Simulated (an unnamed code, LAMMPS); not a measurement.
## Glassy 73SiO2-23BaO-4TiO2 (mol %) (72 atoms): where an added charge goes

Aim: add and remove one electron in glassy 73SiO2-23BaO-4TiO2 (mol %) (72 atoms), with atoms held and relaxed, and read trapping energy and localisation.

Method: Kohn-Sham DFT, LDA, PAW (set soft_1), plane waves, in the unnamed code.

### Step 1. The starting structure

The cell holds 72 atoms: 19 Si, 6 Ba, 1 Ti and 46 O. Cell: a = 10.303 Å, b = 10.303 Å, c = 10.303 Å, α = 90.0°, β = 90.0°, γ = 90.0°. 72 atoms (19 Si, 6 Ba, 1 Ti, 46 O) placed at random at 3.15 g/cm³, melted at 4000 K for 10 ps at fixed volume with the Morse and Coulomb pair potential with partial charges (Pedone, Malavasi, Menziani, Cormack and Segre, J. Phys. Chem. B 110, 11780 (2006)). Quenched from 4000 K to 300 K at 8 K/ps and fixed volume, held 10 ps at zero pressure.

Limits known from the start: The quench rate of 8 K/ps is orders of magnitude faster than experiment, which tends to freeze in extra defects. The network of bonds at the start is that of the classical potential that made the cell, and needn't be the one that DFT or experiment would give. Sampling is at Γ alone, for a cell whose shortest periodic width is 10 Å. The levels lack spin–orbit coupling, which is large for the heavy elements here.

### Step 2. Single point at the start

A single point comes first, to see the forces before anything moves.

Input file input.yaml:

```yaml
crystal:
  lattice:
    - [10.30279, 0.0, 0.0]
    - [0.0, 10.30279, 0.0]
    - [0.0, 0.0, 10.30279]
  atoms:
    - { symbol: Si, position: [0.41232, 0.99671, 0.83515] }
    - { symbol: Si, position: [0.32641, 0.62654, 0.59352] }
    - { symbol: Si, position: [0.53274, 0.61773, 0.09595] }
    - { symbol: Si, position: [0.99218, 0.39271, 0.75058] }
    - { symbol: Si, position: [0.13682, 0.35139, 0.00817] }
    - { symbol: Si, position: [0.02675, 0.67237, 0.67581] }
    - { symbol: Si, position: [0.03987, 0.08436, 0.10382] }
    - { symbol: Si, position: [0.4688, 0.05716, 0.13325] }
    - { symbol: Si, position: [0.40095, 0.36291, 0.14688] }
    - { symbol: Si, position: [0.0066, 0.53466, 0.2236] }
    - { symbol: Si, position: [0.71296, 0.5819, 0.31622] }
    - { symbol: Si, position: [0.70805, 0.9929, 0.72903] }
    - { symbol: Si, position: [0.74839, 0.74194, 0.58182] }
    - { symbol: Si, position: [0.6684, 0.2917, 0.4021] }
    - { symbol: Si, position: [0.73465, 0.15312, 0.13427] }
    - { symbol: Si, position: [0.87846, 0.19738, 0.57613] }
    - { symbol: Si, position: [0.10544, 0.12223, 0.40414] }
    - { symbol: Si, position: [0.2188, 0.40862, 0.39374] }
    - { symbol: Si, position: [0.54909, 0.61249, 0.79415] }
    - { symbol: Ba, position: [0.23311, 0.80251, 0.30208] }
    - { symbol: Ba, position: [0.07674, 0.98973, 0.75242] }
    - { symbol: Ba, position: [0.45016, 0.97885, 0.4892] }
    - { symbol: Ba, position: [0.20725, 0.70985, 0.96557] }
    - { symbol: Ba, position: [0.8477, 0.77771, 0.01769] }
    - { symbol: Ba, position: [0.41341, 0.3094, 0.69582] }
    - { symbol: Ti, position: [0.72675, 0.40158, 0.93049] }
    - { symbol: O, position: [0.55081, 0.67021, 0.9442] }
    - { symbol: O, position: [0.96294, 0.12634, 0.47009] }
    - { symbol: O, position: [0.04284, 0.43291, 0.10266] }
    - { symbol: O, position: [0.55646, 0.03112, 0.76334] }
    - { symbol: O, position: [0.79068, 0.30388, 0.50932] }
    - { symbol: O, position: [0.09888, 0.20154, 0.01588] }
    - { symbol: O, position: [0.38612, 0.71894, 0.5001] }
    - { symbol: O, position: [0.7852, 0.10659, 0.64846] }
    - { symbol: O, position: [0.31417, 0.09844, 0.7817] }
    - { symbol: O, position: [0.18578, 0.01127, 0.46956] }
    - { symbol: O, position: [0.85597, 0.3806, 0.82255] }
    - { symbol: O, position: [0.72411, 0.22297, 0.27522] }
    - { symbol: O, position: [0.64295, 0.44232, 0.36022] }
    - { symbol: O, position: [0.00137, 0.50853, 0.65282] }
    - { symbol: O, position: [0.10859, 0.39534, 0.86037] }
    - { symbol: O, position: [0.72511, 0.67228, 0.44585] }
    - { symbol: O, position: [0.88012, 0.09506, 0.11079] }
    - { symbol: O, position: [0.16743, 0.26646, 0.42188] }
    - { symbol: O, position: [0.70983, 0.25815, 0.02037] }
    - { symbol: O, position: [0.36851, 0.8587, 0.79088] }
    - { symbol: O, position: [0.63345, 0.65069, 0.20656] }
    - { symbol: O, position: [0.08965, 0.10235, 0.25084] }
    - { symbol: O, position: [0.45209, 0.21505, 0.15048] }
    - { symbol: O, position: [0.38484, 0.66081, 0.12987] }
    - { symbol: O, position: [0.90204, 0.74204, 0.61142] }
    - { symbol: O, position: [0.4115, 0.58857, 0.72294] }
    - { symbol: O, position: [0.27346, 0.48714, 0.52185] }
    - { symbol: O, position: [0.28682, 0.36856, 0.03864] }
    - { symbol: O, position: [0.80543, 0.94876, 0.83286] }
    - { symbol: O, position: [0.01426, 0.69515, 0.82564] }
    - { symbol: O, position: [0.33458, 0.39414, 0.28625] }
    - { symbol: O, position: [0.85833, 0.54276, 0.2766] }
    - { symbol: O, position: [0.39223, 0.98603, 0.23742] }
    - { symbol: O, position: [0.11229, 0.49652, 0.3256] }
    - { symbol: O, position: [0.07947, 0.95303, 0.03432] }
    - { symbol: O, position: [0.50761, 0.45729, 0.09194] }
    - { symbol: O, position: [0.7659, 0.52883, 0.02323] }
    - { symbol: O, position: [0.42081, 0.01756, 0.99112] }
    - { symbol: O, position: [0.16951, 0.68618, 0.63144] }
    - { symbol: O, position: [0.70034, 0.88535, 0.61008] }
    - { symbol: O, position: [0.99182, 0.25583, 0.66786] }
    - { symbol: O, position: [0.042, 0.67681, 0.18034] }
    - { symbol: O, position: [0.59405, 0.45857, 0.82226] }
    - { symbol: O, position: [0.6539, 0.66654, 0.69432] }
    - { symbol: O, position: [0.55782, 0.21966, 0.47812] }
    - { symbol: O, position: [0.62489, 0.03686, 0.14015] }
kpoints:
  mp_grid: { grid: [1, 1, 1] }
hamiltonian:
  xc: lda
  pseudopotentials: { kind: paw, paw: { folder: soft_1 }, xc_functional: pbe }
scf:
  occupations: { method: fixed }
output:
  forces: true
```

Run with:

```sh
$ dft run input.yaml --threads 4 --pin off --max-ram 8192MiB --backend cpu --events-out ev --progress --plain --runs-dir out
```

Numbers of over 12 decimals in the logs are rounded to 6 here.

The log of the run:

```text
Engine: dft, aarch64-unknown-linux-gnu
Pseudopotentials: kind: paw
Pseudopotential: Si, paw, valence charge 4, recommended cutoff 420 eV (normal), soft_1/Si.paw
Pseudopotential: Ba, paw, valence charge 10, recommended cutoff 420 eV (normal), soft_1/Ba.paw
Pseudopotential: Ti, paw, valence charge 12, recommended cutoff 420 eV (normal), soft_1/Ti.paw
Pseudopotential: O, paw, valence charge 6, recommended cutoff 420 eV (normal), soft_1/O.paw
Functional definition: SPW92
  exchange = slater_x
  correlation = pw_c
Crystal: 72 atoms, lattice volume = 1093.615 Å³
Basis set: ecut = 420 eV, 21367 PW (Γ)
Bands: 284, of which v1, the nominal top of the filled ones, is band 212 counted from 1 (211 counted from 0)
Symmetry: 1 space group operations
Space group: P1 (ITA 1), of the structure as read, at distance tolerance 1.0e-4 Å
k-points: 1
Non-local potential: Si, projectors of the file, l = 0: 2, l = 1: 2, l = 2: 1
Non-local potential: Ba, projectors of the file, l = 0: 3, l = 1: 2, l = 2: 2, l = 3: 2
Non-local potential: Ti, projectors of the file, l = 0: 3, l = 1: 2, l = 2: 3, l = 3: 1
Non-local potential: O, projectors of the file, l = 0: 2, l = 1: 2, l = 2: 1
PAW form: soft (Blöchl's): semilocal exchange-correlation on the pseudo side does not see the compensation charge
PAW frozen core: Si, regenerated for the run's functional, and the local potential with it (the file was generated under x = pbe(κ = 0.804, μ = 0.219515), c = pbe(β = 0.066725))
PAW frozen core: Ba, regenerated for the run's functional, and the local potential with it (the file was generated under x = pbe(κ = 0.804, μ = 0.219515), c = pbe(β = 0.066725))
PAW frozen core: Ti, regenerated for the run's functional, and the local potential with it (the file was generated under x = pbe(κ = 0.804, μ = 0.219515), c = pbe(β = 0.066725))
PAW frozen core: O, regenerated for the run's functional, and the local potential with it (the file was generated under x = pbe(κ = 0.804, μ = 0.219515), c = pbe(β = 0.066725))
PAW one-centre angular grid: Si, 110 points (default); XC on 64 Gauss nodes
PAW one-centre angular grid: Ba, 194 points (default); XC on 64 Gauss nodes
PAW one-centre angular grid: Ti, 590 points (default); XC on 64 Gauss nodes
PAW one-centre angular grid: O, 110 points (default); XC on 64 Gauss nodes
Initial density: superposition of atomic densities (chi_scale 0.1, normalization cell, long waves 5 % of neutral atoms (reshape's long-wave potential 1.05 eV rms, cloud 2.81 Å wide))
Initial wavefunctions: pseudopotential atomic-orbital guess
Functional: x = slater, c = lda
SCF iter   1: F=—  HF=-74367.736692 eV  |F-HF|=—  |Δ(HF+E_count)|=         —  Δρ=8.69e-2  dr2=1.82e2  ethr=3.10e-3  ⟨swp⟩=9.0  Hψ=1068  notcnv=0  defer=69
preconditioner: auto → Resta (q_TF=auto, 2.330 Å⁻¹)  ε∞=3.5  [insulator: Δε(μ)=0.270 eV  Ē_g=14.283 eV  n_scr=250 (ndim 8)  ℏωp=22.6 eV  f_vac=0.036  ε∞_Penn≈3.5]
SCF iter   2: F=—  HF=-74333.046902 eV  |F-HF|=—  |Δ(HF+E_count)|=    3.47e1  Δρ=4.78e-2  dr2=3.13e1  ethr=3.10e-3  ⟨swp⟩=4.0  Hψ=616  notcnv=0  defer=68
SCF iter   3: F=—  HF=-74324.583115 eV  |F-HF|=—  |Δ(HF+E_count)|=    8.46e0  Δρ=2.35e-2  dr2=8.38e0  ethr=3.10e-3  ⟨swp⟩=4.0  Hψ=607  notcnv=0  defer=61
automatic band count: iteration 3 solves 275 bands in place of 284: the levels show a gap, and the empty bands left out lie too high to hold charge; the band table lists the bands solved (type scf.n_extra_bands for more)
SCF iter   4: F=—  HF=-74322.276146 eV  |F-HF|=—  |Δ(HF+E_count)|=    2.31e0  Δρ=1.29e-2  dr2=2.67e0  ethr=1.98e-3  ⟨swp⟩=5.0  Hψ=400  notcnv=0  defer=61
SCF iter   5: F=—  HF=-74321.742325 eV  |F-HF|=—  |Δ(HF+E_count)|=   5.34e-1  Δρ=8.57e-3  dr2=9.33e-1  ethr=6.30e-4  ⟨swp⟩=4.0  Hψ=519  notcnv=0  defer=61
SCF iter   6: F=—  HF=-74321.577138 eV  |F-HF|=—  |Δ(HF+E_count)|=   1.65e-1  Δρ=2.31e-3  dr2=7.81e-2  ethr=2.20e-4  ⟨swp⟩=4.0  Hψ=506  notcnv=0  defer=61
SCF iter   7: F=—  HF=-74321.577948 eV  |F-HF|=—  |Δ(HF+E_count)|=   8.10e-4  Δρ=1.92e-3  dr2=3.68e-2  ethr=1.84e-5  ⟨swp⟩=4.0  Hψ=397  notcnv=0  defer=61
SCF iter   8: F=—  HF=-74321.572863 eV  |F-HF|=—  |Δ(HF+E_count)|=   5.08e-3  Δρ=4.63e-4  dr2=3.49e-3  ethr=8.69e-6  ⟨swp⟩=3.0  Hψ=395  notcnv=0  defer=61
SCF iter   9: F=—  HF=-74321.573524 eV  |F-HF|=—  |Δ(HF+E_count)|=   6.61e-4  Δρ=2.25e-4  dr2=7.27e-4  ethr=8.24e-7  ⟨swp⟩=2.0  Hψ=435  notcnv=0  defer=61
SCF iter  10: F=—  HF=-74321.573647 eV  |F-HF|=—  |Δ(HF+E_count)|=   1.22e-4  Δρ=1.22e-4  dr2=2.29e-4  ethr=1.71e-7  ⟨swp⟩=2.0  Hψ=429  notcnv=0  defer=61
SCF iter  11: F=—  HF=-74321.573719 eV  |F-HF|=—  |Δ(HF+E_count)|=   7.17e-5  Δρ=5.66e-5  dr2=3.17e-5  ethr=5.39e-8  ⟨swp⟩=2.0  Hψ=433  notcnv=0  defer=61
SCF iter  12: F=—  HF=-74321.575012 eV  |F-HF|=—  |Δ(HF+E_count)|=   1.29e-3  Δρ=2.15e-5  dr2=5.30e-6  ethr=7.48e-9  ⟨swp⟩=2.0  Hψ=447  notcnv=0  defer=61
SCF iter  13: F=—  HF=-74321.575015 eV  |F-HF|=—  |Δ(HF+E_count)|=   2.95e-6  Δρ=9.40e-6  dr2=1.06e-6  ethr=1.25e-9  ⟨swp⟩=2.0  Hψ=393  notcnv=0  defer=61
SCF iter  14: F=—  HF=-74321.575015 eV  |F-HF|=—  |Δ(HF+E_count)|=   5.74e-7  Δρ=5.86e-6  dr2=3.64e-7  ethr=2.49e-10  ⟨swp⟩=3.0  Hψ=414  notcnv=0  defer=61
SCF iter  15: F=-74321.575015 eV  HF=-74321.575015 eV  |F-HF|=1.09e-8  |Δ(HF+E_count)|=   1.12e-7  Δρ=1.40e-6  dr2=2.68e-8  ethr=2.36e-11  ⟨swp⟩=3.0  Hψ=1072  notcnv=0
SCF 1 converged in 15 iterations: F = -74321.575015 eV  dr2 = 2.68e-8
  greatest PAW one-centre occupation: 0.998 electrons in one spin orbital (limit 2), on the Ti atom at site 25 (counted from 0), in its partial waves of l = 0
SCF converged after 15 iterations
Free energy (F): -74321.575015 eV
Harris-Foulkes:  -74321.575015 eV  (|F-HF|=1.09e-8)
Internal energy: -74321.575015 eV  (E = F + TS)
E sigma→0 (E₀):  -74321.575015 eV
Fermi energy:    3.952846 eV
--- Per-component energies (eV) ---
  E_band       = -2024.637381
  E_kinetic    = 9930.662926
  E_local      = -28345.755431  (includes V_loc(G=0)·N_el)
  E_nonlocal   = 3591.420164
  E_hartree    = 10702.595256
  E_xc         = -5619.266320
  E_vxc        = -6023.769920  (∫ρ·V_xc dr)
  E_paw        = -47401.755216  (= ΣΔE_a)
  E_vpaw       = -2582.425608  (= ΣTr[D̂ρ^β])
  E_aug_tail   = 0.038333  (compensation charges beyond the density's cutoff)
  E_ewald      = -17187.596470
  E_core_change = 8.081742  (= ΣΔE_core)
  E_smearing   = -0.000000  (= −TS)
  E_closure    = -0.000000  (closes the sum)
  Σ components = -74321.575015   (vs F -74321.575015, Δ=0.00e0)
--- Forces (eV/Å), atoms counted from 1 ---
  atom   1  Si     1.08993533    -0.62594778     0.90770266
  atom   2  Si    -4.07124667    -1.54419675     1.29015316
  atom   3  Si    -4.39385967    -1.74700799    -1.67713407
  atom   4  Si    -0.72267470    -1.12192729     0.91827854
  atom   5  Si    -1.21545648    -0.41070869     0.50881377
  atom   6  Si    -2.60396751    -4.44681580     1.06567818
  atom   7  Si    -0.77014489    -0.00493114    -0.26435673
  atom   8  Si     0.40224111     2.07449082    -1.55096135
  atom   9  Si    -0.69173075    -1.54936807     0.87648602
  atom  10  Si    -0.94152217     0.16944186    -2.16164213
  atom  11  Si     0.72650427    -3.73373589     2.69990429
  atom  12  Si    -0.22780384     0.65189045    -0.94037605
  atom  13  Si    -1.18142269    -1.53417225     1.96182977
  atom  14  Si     1.24855635     1.02798032     1.16029431
[...]
atom  71  O     -1.69492343    -0.57953911     0.61142925
  atom  72  O      1.57724435    -0.01718404    -0.32073595
  max |Σ_I F_I| component: 1.01e-4 eV/Å
```

Elapsed: 19 s, on 4 threads of Arm Neoverse N1, shared host; peak memory 1.1 GiB; 72 s of CPU time.

Reading the cycles: dr2 is the Hartree energy of the density residual (eV), the measure of convergence; HF is the Harris–Foulkes estimate of the energy, which meets the free energy F at convergence.

The r.m.s. force at the start is 1.2 eV/Å.

### Step 3. Relaxation

The atoms are relaxed in the fixed cell, aiming at the force tolerance of the input.

Input file input.yaml:

```yaml
crystal:
  lattice:
    - [10.30279, 0.0, 0.0]
    - [0.0, 10.30279, 0.0]
    - [0.0, 0.0, 10.30279]
  atoms:
    [... the 72 atom lines of step 2 ...]
kpoints:
  mp_grid: { grid: [1, 1, 1] }
hamiltonian:
  xc: lda
  pseudopotentials: { kind: paw, paw: { folder: soft_1 }, xc_functional: pbe }
scf:
  occupations: { method: fixed }
output:
  forces: true
relax:
  f_tol: 0.05
  max_steps: 120
```

The log of the run:

```text
[...]
Crystal: 72 atoms, lattice volume = 1093.615 Å³
Basis set: ecut = 420 eV, 21367 PW (Γ)
Bands: 284, of which v1, the nominal top of the filled ones, is band 212 counted from 1 (211 counted from 0)
Symmetry: 1 space group operations
[...]
k-points: 1
[...]
SCF iter   1: F=—  HF=-74367.736692 eV  |F-HF|=—  |Δ(HF+E_count)|=         —  Δρ=8.69e-2  dr2=1.82e2  ethr=3.10e-3  ⟨swp⟩=9.0  Hψ=1068  notcnv=0  defer=69
[...]
SCF iter  11: F=-74321.575000 eV  HF=-74321.575006 eV  |F-HF|=6.00e-6  |Δ(HF+E_count)|=   4.78e-5  Δρ=5.54e-5  dr2=3.06e-5  ethr=1.47e-8  ⟨swp⟩=3.0  Hψ=987  notcnv=0
SCF 1 converged in 11 iterations: F = -74321.575000 eV  dr2 = 3.06e-5
[...]
relax step   1: F+E_penalty+E_count = -74321.57500022 eV  Δ(F+E_penalty+E_count) = +0.000e0 eV  max|allowed force component| = 4.446e0 eV/Å  Δτ_max = 0.0000 Å  (11 SCF iters, dr2 threshold 6.25e-5 eV, accepted)
[... from here on, the SCF cycles and remarks between the steps are left out ...]
relax step   2: F+E_penalty+E_count = -74324.37422857 eV  Δ(F+E_penalty+E_count) = -2.799e0 eV  max|allowed force component| = 3.064e0 eV/Å  Δτ_max = 0.1949 Å  (7 SCF iters, dr2 threshold 1.00e-4 eV, accepted)
relax step   3: F+E_penalty+E_count = -74326.01449517 eV  Δ(F+E_penalty+E_count) = -1.640e0 eV  max|allowed force component| = 1.204e0 eV/Å  Δτ_max = 0.1949 Å  (7 SCF iters, dr2 threshold 1.00e-4 eV, accepted)
relax step   4: F+E_penalty+E_count = -74326.54960228 eV  Δ(F+E_penalty+E_count) = -5.351e-1 eV  max|allowed force component| = 6.701e-1 eV/Å  Δτ_max = 0.2000 Å  (7 SCF iters, dr2 threshold 1.00e-4 eV, accepted)
relax step   5: F+E_penalty+E_count = -74326.89687879 eV  Δ(F+E_penalty+E_count) = -3.473e-1 eV  max|allowed force component| = 5.350e-1 eV/Å  Δτ_max = 0.1948 Å  (7 SCF iters, dr2 threshold 6.94e-5 eV, accepted)
relax step   6: F+E_penalty+E_count = -74327.07726025 eV  Δ(F+E_penalty+E_count) = -1.804e-1 eV  max|allowed force component| = 3.498e-1 eV/Å  Δτ_max = 0.2000 Å  (7 SCF iters, dr2 threshold 8.86e-5 eV, accepted)
relax step   7: F+E_penalty+E_count = -74327.13123198 eV  Δ(F+E_penalty+E_count) = -5.397e-2 eV  max|allowed force component| = 2.896e-1 eV/Å  Δτ_max = 0.1472 Å  (7 SCF iters, dr2 threshold 5.23e-5 eV, accepted)
relax step   8: F+E_penalty+E_count = -74327.21499159 eV  Δ(F+E_penalty+E_count) = -8.376e-2 eV  max|allowed force component| = 2.117e-1 eV/Å  Δτ_max = 0.2000 Å  (7 SCF iters, dr2 threshold 3.59e-5 eV, accepted)
relax step   9: F+E_penalty+E_count = -74327.16576425 eV  Δ(F+E_penalty+E_count) = +4.923e-2 eV  max|allowed force component| = 5.590e-1 eV/Å  Δτ_max = 0.2000 Å  (8 SCF iters, dr2 threshold 2.39e-5 eV, rejected (line search))
relax step  10: F+E_penalty+E_count = -74327.25322780 eV  Δ(F+E_penalty+E_count) = -3.824e-2 eV  max|allowed force component| = 1.922e-1 eV/Å  Δτ_max = 0.1000 Å  (10 SCF iters, accepted)
relax step  11: F+E_penalty+E_count = -74327.26274848 eV  Δ(F+E_penalty+E_count) = -9.521e-3 eV  max|allowed force component| = 8.305e-2 eV/Å  Δτ_max = 0.1000 Å  (7 SCF iters, dr2 threshold 1.97e-5 eV, accepted)
relax step  12: F+E_penalty+E_count = -74327.26187766 eV  Δ(F+E_penalty+E_count) = +8.708e-4 eV  max|allowed force component| = 2.803e-1 eV/Å  Δτ_max = 0.1500 Å  (10 SCF iters, rejected (line search))
relax step  13: F+E_penalty+E_count = -74327.26995472 eV  Δ(F+E_penalty+E_count) = -7.206e-3 eV  max|allowed force component| = 4.692e-2 eV/Å  Δτ_max = 0.0558 Å  (10 SCF iters, accepted)
relax step  14: F+E_penalty+E_count = -74327.26890628 eV  Δ(F+E_penalty+E_count) = +1.048e-3 eV  max|allowed force component| = 1.032e-1 eV/Å  Δτ_max = 0.0733 Å  (9 SCF iters, rejected (line search))
relax step  15: F+E_penalty+E_count = -74327.27141247 eV  Δ(F+E_penalty+E_count) = -1.458e-3 eV  max|allowed force component| = 2.036e-2 eV/Å  Δτ_max = 0.0212 Å  (9 SCF iters, accepted)
SCF converged after 9 iterations
Free energy (F): -74327.271412 eV
[...]
Internal energy: -74327.271412 eV  (E = F + TS)
E sigma→0 (E₀):  -74327.271412 eV
Fermi energy:    3.421688 eV
[...]
--- Forces (eV/Å), atoms counted from 1 ---
  atom   1  Si     0.00957947    -0.00455536     0.01194205
  atom   2  Si    -0.00820735    -0.00461844    -0.01275542
  atom   3  Si     0.00476346     0.00516292     0.00307052
  atom   4  Si    -0.00424663     0.00542097    -0.00573044
  atom   5  Si    -0.00058781     0.01870421    -0.00062772
  atom   6  Si    -0.01009596     0.00503790    -0.00405307
  atom   7  Si     0.00367060     0.00319791     0.00880551
  atom   8  Si     0.01096126    -0.00806467     0.00984549
  atom   9  Si    -0.01058029     0.00248823     0.00078245
  atom  10  Si     0.00010299     0.00867237    -0.01100100
  atom  11  Si    -0.00531781     0.00260929    -0.00390504
  atom  12  Si     0.01737412     0.00190913     0.00833392
  atom  13  Si     0.00553616    -0.00223664     0.00764555
  atom  14  Si    -0.00141867    -0.01199622    -0.00935406
[...]
atom  71  O     -0.00639406    -0.00173650     0.00116029
  atom  72  O     -0.00260142     0.01141118    -0.00686183
  max |Σ_I F_I| component: 1.01e-4 eV/Å
--- Relaxed structure (15 steps of the walk, 12 accepted, 0 SCFs on fresh bases) ---
  F+E_penalty+E_count = -74327.27141247 eV   max|allowed force component| = 2.036e-2 eV/Å
  atoms:
    - { symbol: Si, position: [0.418894, 1.019348, 0.821267] }
    - { symbol: Si, position: [0.305122, 0.641477, 0.583758] }
    - { symbol: Si, position: [0.510094, 0.616199, 0.096529] }
    - { symbol: Si, position: [0.969592, 0.381624, 0.772155] }
[...]
- { symbol: O, position: [0.632195, 0.044597, 0.149641] }
```

Wall time 2.7 min (4 threads); peak memory 1.1 GiB.

The relaxation converged after 15 steps, 5.70 eV below its start, with a largest force component of 0.020 eV/Å.

(Part 1 of 4 ends here.)

[Logs are printed without paths, hosts, clocks, repeated set-up lines and the standing remarks that a program may print on its own settings, such as how far it seeks lower states.]

[Hosts, paths, dates, database ids (printed as entryN), source tags and the programs' standing remarks are cut or masked in the printed files.]
